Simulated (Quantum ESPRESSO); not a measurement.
# ZnS: which shell does photoemission see at 21.2 and 100 eV? (PBE)

The valence band of ZnS mixes several shells. Work out by hand which one leads the spectrum's area at each photon energy.

Filled states come from the projected DOS of Quantum ESPRESSO 7.5 (PBE, plane waves); cross sections σ and asymmetry parameters β are those of free atoms in a Dirac–Hartree–Slater calculation. A shell's area is states × σ × angular factor, which is 1 + β·P₂(cos θ) for linear light, with θ = 10° from the polarisation and P₂ = 0.955.

**At 21.2 eV** (states counted from 11.0 eV below the zero; other shells add 0.58 to the products' sum of 35.7):

| shell | filled states a cell | cross section (Mb an electron) | β | angular factor | product | share by hand (%) | share in the simulated spectrum (%) |
| --- | --- | --- | --- | --- | --- | --- | --- |
| Zn 3d | 19.76 | 0.394 | 0.01 | 1.01 | 7.89 | 22 | 22 |
| S 3p | 9.12 | 1.08 | 1.85 | 2.77 | 27.3 | 76 | 76 |

**At 100 eV** (states counted from 14.9 eV below the zero; other shells add 1.1 to the products' sum of 28):

```
shell  filled states a cell  cross section (Mb an electron)     β  angular factor  product  share by hand (%)  share in the simulated spectrum (%)
Zn 3d                 19.92                           0.781  0.57            1.54       24                 86                                   86
 S 3p                  9.13                           0.128  1.47            2.40     2.81                 10                                   10
```

S 3p leads at 21.2 eV and Zn 3d at 100 eV. Between the two energies σ of S 3p changes by a factor 0.12 and that of Zn 3d by 2.0, so their ratio moves 17-fold in favour of the second. The simulated spectrum uses the same rule on the energy-resolved DOS, so the two share columns agree within a few points.

Only crystals where the two columns agree within 4 points and the lead is clear are worked in this form. Free-atom cross sections ignore the solid's final states, no escape depth or background enters, and the count of states a shell hangs on the projection.

Wall times in the study that this comes from, which may hold more runs than are used here (PBE, ZnS, 4 atoms, k-mesh 12×12×4, cutoff 544.2 eV), all on 4 MPI ranks of Intel Xeon Platinum 8488C (Sapphire Rapids), shared host:

| program | run | wall time |
| --- | --- | --- |
| Quantum ESPRESSO's pw.x | SCF | 22 s |
| Quantum ESPRESSO's projwfc.x | projections | 2.8 s |

Each time is that of one step. Some steps read the files of earlier runs, which need not all be listed here.

[Logs are printed without paths, hosts, clocks, repeated set-up lines and the standing remarks that a program may print on its own settings, such as how far it seeks lower states.]
